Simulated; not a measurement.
**linear Au chain under tension and compression**

Does stretching change the magnetism or the channel count of the linear Au chain?

The experiment to be reproduced. Gold chains pulled in break junctions under cryogenic vacuum at 4.2 K show an interatomic distance of 2.5 ± 0.2 Å and a conductance peak at 1 G0 (as cited by Thijssen et al., Phys. Rev. Lett. (2006), arXiv:cond-mat/0509376).

Calculated with an electronic-structure code; DFT PBE, plane waves, PAW; relaxation of a chain's period, in the first sound run; inputs show where later runs differ.

### 1. The starting structure

The cell holds 1 atom: 1 Au. Its edges and angles: a = 7.500 Å, b = 7.500 Å, c = 2.530 Å, α = 90.0°, β = 90.0°, γ = 90.0°. Vacuum lies along a and b. The structure's axis is c.

### 2. Relaxation of atoms and period

Band widths follow the bond lengths, so the chain is relaxed first. The atoms and the third cell vector are free; the box across stays fixed as vacuum. Moments are seeded so that a magnetic state can form if it lies lower. A Fermi-Dirac smearing is set since the result may be a metal. The pressure printed is a third of the stress's trace over the whole box, vacuum included; only the stress along the axis is relaxed.

Contents of input.yaml:

```yaml
crystal:
  lattice:
    - [7.5, 0.0, 0.0]
    - [0.0, 7.5, 0.0]
    - [0.0, 0.0, 2.5296]
  atoms:
    - { symbol: Au, position: [0.5, 0.5, 0.0], spin: 0.5 }
magnetization:
  spin_polarized: true
kpoints:
  mp_grid: { grid: [1, 1, 32] }
scf:
  occupations: { method: fermi_dirac, width: 0.05 }
hamiltonian:
  xc: pbe
relax:
  cell: { fix: [a, b, alpha, beta, gamma] }
  max_steps: 60
```

Started as:

```
> dft run input.yaml --threads 4 --pin off --max-ram 8192MiB --backend cpu --events-out ev --progress --plain --runs-dir out
```

Numbers of over 12 decimals in the logs are rounded to 6 here.

Output:

```text
Engine: dft, aarch64-unknown-linux-gnu
Pseudopotentials: kind: paw
Pseudopotential: Au, paw, valence charge 19, recommended cutoff 420 eV (normal), Au.paw
Functional definition: PBE
  parameter kappa = 0.804
  parameter beta = 0.066725
  exchange = pbe_x(kappa = kappa, mu = beta*pi^2/3)
  correlation = pbe_c(beta = beta)
Crystal: 1 atoms, lattice volume = 142.290 Å³
Basis set: ecut = 420 eV, 2777 PW (Γ), exchange–correlation on 108×108×36 points (8 copies of the dense FFT grid, shifted against one another)
Bands: 14, of which v1, the nominal top of the filled ones, is band 10 counted from 1 (9 counted from 0)
Symmetry: 16 space group operations
Space group: P4/mmm (ITA 123), of the structure as read, at distance tolerance 5.2e-5 Å
Magnetic group: BNS 123.339 (UNI 999), of the structure as read, at distance tolerance 5.2e-5 Å
k-points: 17 of 32
Non-local potential: Au, projectors of the file, l = 0: 3, l = 1: 2, l = 2: 2, l = 3: 1
PAW form: soft (Blöchl's): semilocal exchange-correlation on the pseudo side does not see the compensation charge
PAW one-centre angular grid: Au, 590 points (default); XC on 64 Gauss nodes
Initial density: superposition of atomic densities (neutral atoms: chi_scale 0, normalization atom)
Starting moments: Σ|m| = 0.5 μB on 1 of 1 site
Initial wavefunctions: pseudopotential atomic-orbital guess
Functional: x = pbe(κ = 0.804, μ = 0.219515), c = pbe(β = 0.066725)
SCF iter   1: F=—  HF=-13147.974112 eV  |F-HF|=—  |Δ(HF+E_count)|=         —  Δρ=1.48e-2 (↑1.48e-2 ↓8.92e-3)  dr2=6.57e-1  dr2_m=5.57e-2  M=0.253 μB ∫|m|=0.256 μB  β_m=0.30  ethr=3.10e-3  ⟨swp⟩=5.5  Hψ=2482  notcnv=0
preconditioner: auto → LDOS  [metal: Δε(μ)=0.095 eV  Ē_g=7.935 eV  σ=0.050 eV  W_gap=0.42  n_scr=20 (ndim 8)  ℏωp=10.3 eV  f_vac=0.721  D(μ)=1.52/eV (n_scr^D=8)]
spin=Collinear: LDOS preconditioning applied to the charge; magnetization (m = ρ↑ − ρ↓) channel mixes plain (no charge-response kernel on spin).
SCF iter   2: F=—  HF=-13147.871951 eV  |F-HF|=—  |Δ(HF+E_count)|=   1.02e-1  Δρ=9.29e-3 (↑9.29e-3 ↓5.54e-3)  dr2=1.89e-1  dr2_m=3.66e-2  M=0.183 μB ∫|m|=0.198 μB  β_m=0.30  ethr=3.10e-3  ⟨swp⟩=2.0  Hψ=862  notcnv=0  defer=10
preconditioner: auto → Resta (q_TF=auto, 1.951 Å⁻¹)  ε∞=2.6  [insulator: Δε(μ)=0.150 eV  Ē_g=8.141 eV  σ=0.050 eV  W_gap=0.63  n_scr=20 (ndim 8)  ℏωp=10.3 eV  f_vac=0.725  D(μ)=1.09/eV (n_scr^D=4)  ε∞_Penn≈2.6  vacuum switching on, ρ_ref=4.8e-3 e/Å³]
spin=Collinear: Resta preconditioning applied to the charge; magnetization (m = ρ↑ − ρ↓) channel mixes plain (no charge-response kernel on spin).
SCF iter   3: F=—  HF=-13147.831821 eV  |F-HF|=—  |Δ(HF+E_count)|=   4.01e-2  Δρ=5.22e-3 (↑4.21e-3 ↓5.22e-3)  dr2=7.69e-3  dr2_m=2.58e-2  M=0.155 μB ∫|m|=0.157 μB  β_m=0.30  ethr=9.96e-4  ⟨swp⟩=2.1  Hψ=800  notcnv=0  defer=10
SCF iter   4: F=—  HF=-13147.842775 eV  |F-HF|=—  |Δ(HF+E_count)|=   1.10e-2  Δρ=3.61e-3 (↑3.61e-3 ↓3.07e-3)  dr2=6.53e-4  dr2_m=1.44e-2  M=0.144 μB ∫|m|=0.145 μB  β_m=0.30  ethr=4.05e-5  ⟨swp⟩=2.0  Hψ=1083  notcnv=0  defer=10
SCF iter   5: F=—  HF=-13147.844263 eV  |F-HF|=—  |Δ(HF+E_count)|=   1.49e-3  Δρ=2.66e-3 (↑2.55e-3 ↓2.66e-3)  dr2=2.42e-4  dr2_m=8.73e-3  M=0.131 μB ∫|m|=0.132 μB  β_m=0.30  ethr=3.44e-6  ⟨swp⟩=2.6  Hψ=842  notcnv=0  defer=10
SCF iter   6: F=—  HF=-13147.845449 eV  |F-HF|=—  |Δ(HF+E_count)|=   1.19e-3  Δρ=2.04e-3 (↑2.04e-3 ↓1.79e-3)  dr2=1.77e-4  dr2_m=4.78e-3  M=0.126 μB ∫|m|=0.126 μB  β_m=0.30  ethr=1.27e-6  ⟨swp⟩=2.1  Hψ=797  notcnv=0  defer=10
SCF iter   7: F=—  HF=-13147.846045 eV  |F-HF|=—  |Δ(HF+E_count)|=   5.96e-4  Δρ=1.64e-3 (↑1.48e-3 ↓1.64e-3)  dr2=7.27e-5  dr2_m=3.16e-3  M=0.114 μB ∫|m|=0.115 μB  β_m=0.30  ethr=9.31e-7  ⟨swp⟩=2.0  Hψ=657  notcnv=0  defer=10
Mixer restart at iter 7: flushing history
spin-set hold released at iteration 7 (site moments contracting): the magnetisation degrees of freedom join the quasi-Newton model from the next iteration; the mixer history was flushed
SCF iter   8: F=—  HF=-13147.846448 eV  |F-HF|=—  |Δ(HF+E_count)|=   4.03e-4  Δρ=1.26e-3 (↑1.19e-3 ↓1.26e-3)  dr2=1.75e-5  dr2_m=1.94e-3  M=0.108 μB ∫|m|=0.108 μB  β_m=0.63  ethr=3.82e-7  ⟨swp⟩=1.5  Hψ=560  notcnv=0  defer=10
SCF iter   9: F=—  HF=-13147.847312 eV  |F-HF|=—  |Δ(HF+E_count)|=   8.64e-4  Δρ=5.13e-4 (↑2.62e-4 ↓5.13e-4)  dr2=1.32e-4  dr2_m=1.88e-4  M=0.074 μB ∫|m|=0.074 μB  β_m=0.64  ethr=9.23e-8  ⟨swp⟩=2.6  Hψ=965  notcnv=0  defer=10
SCF iter  10: F=—  HF=-13147.847392 eV  |F-HF|=—  |Δ(HF+E_count)|=   8.02e-5  Δρ=2.74e-4 (↑2.74e-4 ↓2.35e-4)  dr2=6.50e-6  dr2_m=8.36e-5  M=0.064 μB ∫|m|=0.065 μB  β_m=0.82  ethr=9.23e-8  ⟨swp⟩=2.1  Hψ=801  notcnv=0  defer=10
SCF iter  11: F=—  HF=-13147.847484 eV  |F-HF|=—  |Δ(HF+E_count)|=   9.23e-5  Δρ=1.93e-4 (↑1.13e-4 ↓1.93e-4)  dr2=1.59e-5  dr2_m=2.93e-5  M=0.044 μB ∫|m|=0.044 μB  β_m=0.91  ethr=3.42e-8  ⟨swp⟩=2.5  Hψ=835  notcnv=0  defer=10
SCF iter  12: F=—  HF=-13147.847556 eV  |F-HF|=—  |Δ(HF+E_count)|=   7.18e-5  Δρ=7.52e-5 (↑7.52e-5 ↓3.74e-5)  dr2=2.08e-6  dr2_m=4.04e-6  M=0.018 μB ∫|m|=0.018 μB  β_m=0.95  ethr=3.42e-8  ⟨swp⟩=2.6  Hψ=874  notcnv=0  defer=10
SCF iter  13: F=—  HF=-13147.847568 eV  |F-HF|=—  |Δ(HF+E_count)|=   1.14e-5  Δρ=3.20e-5 (↑3.20e-5 ↓1.02e-5)  dr2=7.54e-7  dr2_m=5.54e-7  M=0.007 μB ∫|m|=0.007 μB  β_m=0.98  ethr=1.10e-8  ⟨swp⟩=2.1  Hψ=806  notcnv=0  defer=10
SCF iter  14: F=—  HF=-13147.847569 eV  |F-HF|=—  |Δ(HF+E_count)|=   1.67e-6  Δρ=1.78e-6 (↑1.78e-6 ↓1.63e-6)  dr2=1.40e-8  dr2_m=1.68e-10  M=-0.000 μB ∫|m|=0.000 μB  β_m=0.99  ethr=5.26e-10  ⟨swp⟩=3.0  Hψ=1910  notcnv=0
SCF iter  15: F=—  HF=-13147.847569 eV  |F-HF|=—  |Δ(HF+E_count)|=   1.12e-8  Δρ=2.06e-6 (↑2.06e-6 ↓9.02e-7)  dr2=2.19e-9  dr2_m=2.68e-9  M=-0.000 μB ∫|m|=0.000 μB  β_m=0.93  ethr=7.35e-11  ⟨swp⟩=3.8  Hψ=1336  notcnv=0
SCF iter  16: F=—  HF=-13147.847569 eV  |F-HF|=—  |Δ(HF+E_count)|=   7.72e-9  Δρ=7.90e-7 (↑7.90e-7 ↓2.76e-7)  dr2=4.71e-10  dr2_m=3.34e-10  M=-0.000 μB ∫|m|=0.000 μB  β_m=0.97  ethr=1.15e-11  ⟨swp⟩=3.2  Hψ=1263  notcnv=0
SCF iter  17: F=-13147.847569 eV  HF=-13147.847569 eV  |F-HF|=1.82e-12  |Δ(HF+E_count)|=   1.06e-9  Δρ=1.07e-7 (↑1.07e-7 ↓4.08e-8)  dr2=9.50e-12  dr2_m=6.17e-12  M=-0.000 μB ∫|m|=0.000 μB  ethr=2.48e-12  ⟨swp⟩=3.0  Hψ=1138  notcnv=0
[...]
iter 6 did not close the SCF: its close was put off for a magnetic moment that had not settled (scf_convergence_deferred on its scf_iter line)
SCF iter   6: F=-13147.858037 eV  HF=-13147.858037 eV  |F-HF|=1.00e-9  |Δ(HF+E_count)|=   1.19e-8  Δρ=1.32e-6 (↑1.32e-6 ↓1.18e-6)  dr2=1.66e-10  dr2_m=1.98e-9  M=-0.000 μB ∫|m|=0.000 μB  β_m=0.92  ethr=9.80e-12  ⟨swp⟩=1.3  Hψ=1395  notcnv=0
SCF iter   7: F=-13147.858037 eV  HF=-13147.858037 eV  |F-HF|=1.04e-9  |Δ(HF+E_count)|=   3.73e-9  Δρ=3.90e-7 (↑3.83e-7 ↓3.90e-7)  dr2=9.17e-10  dr2_m=2.26e-12  M=-0.000 μB ∫|m|=0.000 μB  ethr=1.00e-12  ⟨swp⟩=1.0  Hψ=1565  notcnv=0
the starting moments were not kept: the SCF closed with an absolute magnetisation of 1.7e-6 μB, where they sum to 0.5 μB in size (1 site). That is at most 0.1 of that sum. Measured as dr2_m measures the in/out step, that magnetisation stands 1.9e-12 eV from none, at or under the dr2_threshold of 6.5e-8 eV: it is no larger than a step whose dr2_m would equal this threshold.
SCF 3 converged in 7 iterations: F = -13147.858037 eV  dr2 = 9.17e-10
relax step   3: F+E_penalty+E_count = -13147.85803720 eV  Δ(F+E_penalty+E_count) = -1.914e-4 eV  max|allowed force component| = 0.000e0 eV/Å  Δτ_max = 0.0000 Å  P = -0.053 GPa  Ω = 145.202 Å³  energy of the carried Pulay correction = -1.896e-4 eV  fix = [a, b, alpha, beta, gamma]  reactions: a -0.088, b -0.088 GPa  (7 SCF iters, dr2 threshold 6.49e-8 eV, accepted)
Initial wavefunctions: pseudopotential atomic-orbital guess (no wavefunctions were taken with the density)
iter 1 solved again at ethr=4.31e-7 eV; its pass at ethr=3.10e-3 eV (dr2=8.19e-5 eV) is discarded
SCF iter   1: F=—  HF=-13147.857285 eV  |F-HF|=—  |Δ(HF+E_count)|=         —  Δρ=4.42e-5 (↑4.42e-5 ↓4.41e-5)  dr2=6.79e-7  dr2_m=2.14e-12  M=-0.000 μB ∫|m|=0.000 μB  β_m=0.30  ethr=4.31e-7  ⟨swp⟩=3.0  Hψ=3906  notcnv=0
preconditioner: auto → LDOS  [metal: Δε(μ)=0.105 eV  Ē_g=8.262 eV  σ=0.050 eV  W_gap=0.48  n_scr=20 (ndim 8)  ℏωp=10.2 eV  f_vac=0.725  D(μ)=1.82/eV (n_scr^D=8)]
spin=Collinear: LDOS preconditioning applied to the charge; magnetization (m = ρ↑ − ρ↓) channel mixes plain (no charge-response kernel on spin).
SCF iter   2: F=—  HF=-13147.857679 eV  |F-HF|=—  |Δ(HF+E_count)|=   3.94e-4  Δρ=3.08e-5 (↑3.08e-5 ↓3.07e-5)  dr2=2.29e-7  dr2_m=1.29e-12  M=-0.000 μB ∫|m|=0.000 μB  β_m=0.52  ethr=3.58e-9  ⟨swp⟩=2.1  Hψ=662  notcnv=0
SCF iter   3: F=—  HF=-13147.858133 eV  |F-HF|=—  |Δ(HF+E_count)|=   4.54e-4  Δρ=7.44e-6 (↑7.44e-6 ↓7.43e-6)  dr2=6.57e-8  dr2_m=2.33e-13  M=-0.000 μB ∫|m|=0.000 μB  β_m=0.76  ethr=1.20e-9  ⟨swp⟩=3.1  Hψ=932  notcnv=0
SCF iter   4: F=—  HF=-13147.858183 eV  |F-HF|=—  |Δ(HF+E_count)|=   5.04e-5  Δρ=1.88e-6 (↑1.88e-6 ↓1.87e-6)  dr2=9.13e-9  dr2_m=9.18e-14  M=-0.000 μB ∫|m|=0.000 μB  β_m=0.79  ethr=3.46e-10  ⟨swp⟩=2.9  Hψ=904  notcnv=0
SCF iter   5: F=—  HF=-13147.858192 eV  |F-HF|=—  |Δ(HF+E_count)|=   9.24e-6  Δρ=3.62e-7 (↑3.54e-7 ↓3.62e-7)  dr2=1.30e-9  dr2_m=5.32e-14  M=-0.000 μB ∫|m|=0.000 μB  β_m=0.89  ethr=4.81e-11  ⟨swp⟩=2.6  Hψ=684  notcnv=0
SCF iter   6: F=—  HF=-13147.858192 eV  |F-HF|=—  |Δ(HF+E_count)|=   1.24e-7  Δρ=7.17e-8 (↑7.17e-8 ↓7.16e-8)  dr2=2.64e-11  dr2_m=2.76e-14  M=-0.000 μB ∫|m|=0.000 μB  β_m=0.89  ethr=6.82e-12  ⟨swp⟩=2.5  Hψ=654  notcnv=0
SCF iter   7: F=—  HF=-13147.858206 eV  |F-HF|=—  |Δ(HF+E_count)|=   1.36e-5  Δρ=3.11e-7 (↑3.06e-7 ↓3.11e-7)  dr2=1.95e-9  dr2_m=1.53e-14  M=-0.000 μB ∫|m|=0.000 μB  β_m=0.89  ethr=1.00e-12  ⟨swp⟩=8.5  Hψ=2294  notcnv=0
SCF iter   8: F=—  HF=-13147.858206 eV  |F-HF|=—  |Δ(HF+E_count)|=  2.36e-10  Δρ=3.15e-7 (↑3.10e-7 ↓3.15e-7)  dr2=2.01e-9  dr2_m=1.33e-14  M=-0.000 μB ∫|m|=0.000 μB  β_m=0.68  ethr=1.00e-12  ⟨swp⟩=1.3  Hψ=486  notcnv=0
SCF iter   9: F=—  HF=-13147.858206 eV  |F-HF|=—  |Δ(HF+E_count)|=   1.84e-9  Δρ=4.00e-7 (↑3.95e-7 ↓4.00e-7)  dr2=3.29e-9  dr2_m=9.87e-15  M=-0.000 μB ∫|m|=0.000 μB  β_m=0.47  ethr=1.00e-12  ⟨swp⟩=2.0  Hψ=584  notcnv=0
SCF iter  10: F=—  HF=-13147.858206 eV  |F-HF|=—  |Δ(HF+E_count)|=   3.75e-9  Δρ=1.72e-7 (↑1.65e-7 ↓1.72e-7)  dr2=5.90e-10  dr2_m=2.25e-14  M=-0.000 μB ∫|m|=0.000 μB  β_m=0.46  ethr=1.00e-12  ⟨swp⟩=2.1  Hψ=670  notcnv=0
SCF iter  11: F=-13147.858206 eV  HF=-13147.858206 eV  |F-HF|=9.09e-12  |Δ(HF+E_count)|=   1.27e-9  Δρ=1.51e-8 (↑1.51e-8 ↓1.09e-8)  dr2=7.90e-13  dr2_m=2.60e-14  M=-0.000 μB ∫|m|=0.000 μB  ethr=1.00e-12  ⟨swp⟩=4.2  Hψ=2098  notcnv=0
the starting moments were not kept: the SCF closed with an absolute magnetisation of 5.8e-7 μB, where they sum to 0.5 μB in size (1 site). That is at most 0.1 of that sum. Measured as dr2_m measures the in/out step, that magnetisation stands 2.2e-13 eV from none, at or under the dr2_threshold of 1.0e-11 eV: it is no larger than a step whose dr2_m would equal this threshold.
SCF 4 converged in 11 iterations: F = -13147.858206 eV  dr2 = 7.90e-13
relax step   4: F+E_penalty+E_count = -13147.85820603 eV  Δ(F+E_penalty+E_count) = -1.688e-4 eV  max|allowed force component| = 0.000e0 eV/Å  Δτ_max = 0.0000 Å  P = -0.054 GPa  Ω = 145.202 Å³  fix = [a, b, alpha, beta, gamma]  reactions: a -0.089, b -0.089 GPa  stress off target by 1.48e-2 GPa on what of the cell is left free  SCF on the basis re-selected at this cell (its energy is not comparable with the rows above)  (11 SCF iters)
basis re-selected at this cell: Δ(F+E_penalty+E_count) = -1.688e-4 eV, ΔP = -0.001 GPa vs the last step (what re-selecting the basis moved, of the pressure what is left beyond the Pulay correction that the steps carried, after the strain that the cell walked since its last selection, with what the two solves' SCF thresholds leave and, on support functions, any second-order correction that the steps lacked; it is no measure of the basis error at this ecutwfc). This SCF's stress stands 1.48e-2 GPa from its target on what of the cell is left free (relax.cell.stress_tol is 5.00e-2 GPa) and its largest allowed force component is 0.00e0 eV/Å (relax.f_tol is 1.00e-2 eV/Å): [rest of the remark cut]
SCF converged after 11 iterations
Magnetization: -0.0000 μB (9.5000 up, 9.5000 down)
Absolute magnetization: 0.0000 μB (∫|ρ↑−ρ↓|, with the PAW one-centre terms)
Spin contamination: 0.0000 ħ² per cell (⟨S²⟩ above its minimum at these occupations)
Per-site moments (μB) at R_I (Å): [(-5.342034957969225e-7, 1.064812)]
Free energy (F): -13147.858206 eV
Harris-Foulkes:  -13147.858206 eV  (|F-HF|=9.09e-12)
Internal energy: -13147.843030 eV  (E = F + TS)
E sigma→0 (E₀):  -13147.850618 eV
Entropy (-TS):   -0.015176 eV (-15.176 meV/atom)
Fermi energy:    -3.448506 eV
--- Per-component energies (eV) ---
  E_band       = -614.321973
  E_kinetic    = 605.894812
  E_local      = -5681.251274  (includes V_loc(G=0)·N_el)
  E_nonlocal   = 75.168273
  E_hartree    = 2511.116531
  E_xc         = -226.029105
  E_vxc        = -272.226662  (∫ρ·V_xc dr)
  E_paw        = -9708.031049  (= ΣΔE_a)
  E_vpaw       = -364.141559  (= ΣTr[D̂ρ^β])
  E_aug_tail   = 0.001445  (compensation charges beyond the density's cutoff)
  E_ewald      = -724.712662
  E_smearing   = -0.015176  (= −TS)
  E_closure    = 0.000000  (closes the sum)
  Σ components = -13147.858206   (vs F -13147.858206, Δ=0.00e0)
--- Forces (eV/Å), atoms counted from 1 ---
  atom   1  Au     0.00000000     0.00000000     0.00000000
  max |Σ_I F_I| component: 2.27e-28 eV/Å
--- Stress (GPa, compression-positive) ---
       -0.088906       0.000000       0.000000
        0.000000      -0.088906       0.000000
        0.000000       0.000000       0.014783
  P = ⅓ Tr σ = -0.0543 GPa (-0.543 kbar)
--- Relaxed structure (3 steps of the walk, 3 accepted, 1 SCFs on fresh bases) ---
  F+E_penalty+E_count = -13147.85820603 eV   max|allowed force component| = 0.000e0 eV/Å   (the final SCF, on the basis selected at the relaxed cell)
  cell:  # Å, volume = 145.2016 Å³
    - [7.5, 0.0, 0.0]
    - [0.0, 7.5, 0.0]
    - [0.0, 0.0, 2.581361]
  atoms:
    - { symbol: Au, position: [0.5, 0.5, 0.0] }
```

The job ended after 6 s (4 threads of Arm Neoverse V2, shared host; peak memory 0.39 GiB).

Step by step:

| step | energy less that of the first step (eV) | largest force component (eV/Å) | pressure (GPa) | volume (Å³) |
| --- | --- | --- | --- | --- |
| 1 | 0.0000 | 0.0000 | 0.34 | 142.29 |
| 2 | -0.0103 | 0.0000 | -0.01 | 144.81 |
| 3 | -0.0105 | 0.0000 | -0.05 | 145.20 |
| 4* | -0.0106 | 0.0000 | -0.05 | 145.20 |

Relaxation steps marked * repeat the geometry before them on a plane-wave basis chosen anew for their cell, so energy and pressure can jump there.

| cell as run | before | after | change |
| --- | --- | --- | --- |
| c (Å) | 2.530 | 2.581 | +2.0 % |

The relaxed structure:

```xyz
1
Lattice="7.5000 0.0000 0.0000 0.0000 7.5000 0.0000 0.0000 0.0000 2.5814" Properties=species:S:1:pos:R:3
Au    3.7500    3.7500    0.0000
```

This step gave:

```yaml
energy_at_zero_smearing: -13147.8506 eV
cell_length_along_the_wire: 2.581 Å
```

The cell's length comes to 2.581 Å with no moment.

### 3. At a set period, period over the relaxed period 0.88, k-mesh 1×1×36

This step: DFT PBE, plane waves, PAW; channels and complex bands of a perfect chain.

The period is set to 0.88 times the relaxed one: shorter bonds widen the bands.

The cell differs from the one that the last finished run ended in (c 2.581 → 2.272 Å).

input.yaml, the sections that differ from step 2:

```yaml
crystal:
  lattice:
    - [7.5, 0.0, 0.0]
    - [0.0, 7.5, 0.0]
    - [0.0, 0.0, 2.2715979307]
  atoms:
    - { symbol: Au, position: [0.5, 0.5, 0.0], spin: 0.5 }
kpoints:
  mp_grid: { grid: [1, 1, 36] }
output:
  transmission:
    e_range: [-2, 2]
    de: 0.035
    kmesh: [1, 1]
    reduced_basis: true
    leads: [[0, 0]]
  stress: true
# magnetization, scf, hamiltonian: as in step 2
# relax: removed
```

Output:

```text
[...]
Crystal: 1 atoms, lattice volume = 127.777 Å³
Basis set: ecut = 420 eV, 2511 PW (Γ)
Bands: 14, of which v1, the nominal top of the filled ones, is band 10 counted from 1 (9 counted from 0)
Symmetry: 16 space group operations
[...]
k-points: 19 of 36
[...]
Starting moments: Σ|m| = 0.5 μB on 1 of 1 site
[...]
SCF iter   1: F=—  HF=-13147.464201 eV  |F-HF|=—  |Δ(HF+E_count)|=         —  Δρ=1.89e-2 (↑1.89e-2 ↓1.03e-2)  dr2=8.89e-1  dr2_m=7.80e-2  M=0.140 μB ∫|m|=0.161 μB  β_m=0.30  ethr=3.10e-3  ⟨swp⟩=5.6  Hψ=2809  notcnv=0
[...]
SCF iter  15: F=-13147.251026 eV  HF=-13147.251026 eV  |F-HF|=0.00e0  |Δ(HF+E_count)|=   1.03e-8  Δρ=8.75e-8 (↑8.75e-8 ↓4.75e-8)  dr2=3.70e-12  dr2_m=4.10e-12  M=0.000 μB ∫|m|=0.000 μB  ethr=7.89e-12  ⟨swp⟩=4.6  Hψ=1944  notcnv=0
SCF 1 converged in 15 iterations: F = -13147.251026 eV  dr2 = 3.70e-12
[...]
transmission: 6 of 36 steps passed
transmission: 9 of 36 steps passed
[...]
transmission: 36 of 36 steps passed
SCF converged after 15 iterations
Magnetization: 0.0000 μB (9.5000 up, 9.5000 down)
Absolute magnetization: 0.0000 μB (∫|ρ↑−ρ↓|, with the PAW one-centre terms)
[...]
Per-site moments (μB) at R_I (Å): [(3.4580005670302016e-6, 0.937034)]
Free energy (F): -13147.251026 eV
[...]
Internal energy: -13147.236471 eV  (E = F + TS)
E sigma→0 (E₀):  -13147.243748 eV
Entropy (-TS):   -0.014555 eV (-14.555 meV/atom)
Fermi energy:    -2.618125 eV
[...]
--- Stress (GPa, compression-positive) ---
       -0.086837       0.000000       0.000000
        0.000000      -0.086837       0.000000
        0.000000       0.000000      14.603541
  P = ⅓ Tr σ = 4.8100 GPa (48.100 kbar)
--- Band table (eV; the first three rows and the last of 38) ---
  k-point 0 ↑: bands = [... 6 lower, -5.2899, -4.9222, -2.5253, -2.5253, 0.8262, 0.8262, 2.8308, 4.2290]
  k-point 1 ↑: bands = [... 6 lower, -5.2821, -4.9057, -2.6087, -2.6087, 0.8930, 0.8930, 2.8526, 4.2505]
  k-point 2 ↑: bands = [... 6 lower, -5.2587, -4.8562, -2.8397, -2.8397, 1.0765, 1.0765, 2.9179, 4.3148]
  k-point 18 ↓: bands = [... 6 lower, -4.1506, -4.1501, -2.9051, 2.7787, 6.8464, 8.1224, 8.1224, 9.9113]
--- Transmission ---
  basis      : 497 plane waves across, 3 finite elements along
  points     : 1, standing for a mesh of 1 x 1
  filling    : by the input's occupations and mesh, since the crystals that have channels conduct as metals do. If one of these is a semiconductor, that mesh has misplaced its level
  energies   : 115 from -2.000000 to 1.990000 eV about the Fermi level, 0.035000 eV apart; the leads are filled to 0.000000 eV, and channels, transmission and decay are at -0.005000 eV
  crystal 0  : Au1, at the sites [0, 0], period 2.2716 Å: whole cells are its period
    offset         : up to 0.0000 Å between an atom of the period and one for which it stands
    filled         : 2.7 meV under the level at which it is neutral
    channels       : 3.000000e0 up, 3.000000e0 down
    conductance    : 4.0579e14 S/m² at 300 K; may be off by some 0.0 % by where its bands' edges are placed, 0.2 % from the distance to neutral
```

Wall time 14 s (4 threads); peak memory 0.4 GiB; 46 s of CPU time.

This step gave:

* energy at zero smearing: -13147.2437 eV
* channels at the energy nearest the Fermi level, spin up: 3
* channels at the energy nearest the Fermi level, spin down: 3
* conductance of the lead as this run defines it: 2.946 G₀
* band gap: 0 eV

Table of open channels of the lead by energy, zero at the Fermi level:

| energy (eV) | spin up | spin down |
| --- | --- | --- |
| -2.000 | 6 | 6 |
| -1.790 | 6 | 6 |
| -1.615 | 6 | 6 |
| -1.405 | 4 | 4 |
| -1.195 | 4 | 4 |
| -0.985 | 4 | 4 |
| -0.810 | 4 | 4 |
| -0.600 | 4 | 4 |
| -0.390 | 4 | 4 |
| -0.215 | 3 | 3 |
| -0.005 | 3 | 3 |
| 0.205 | 1 | 1 |
| 0.415 | 1 | 1 |
| 0.590 | 1 | 1 |
| 0.800 | 1 | 1 |
| 1.010 | 1 | 1 |
| 1.185 | 1 | 1 |
| 1.395 | 1 | 1 |
| 1.605 | 1 | 1 |
| 1.815 | 1 | 1 |

At the computed energy nearest the Fermi level there are 3 spin-up and 3 spin-down channels, and the thermal average gives 2.95 G₀.

[end of part 1 of 3]

[Logs are printed without paths, hosts, clocks, repeated set-up lines and the standing remarks that a program may print on its own settings, such as how far it seeks lower states.]

[Hosts, paths, dates, database ids (printed as entryN), source tags and the programs' standing remarks are cut or masked in the printed files.]
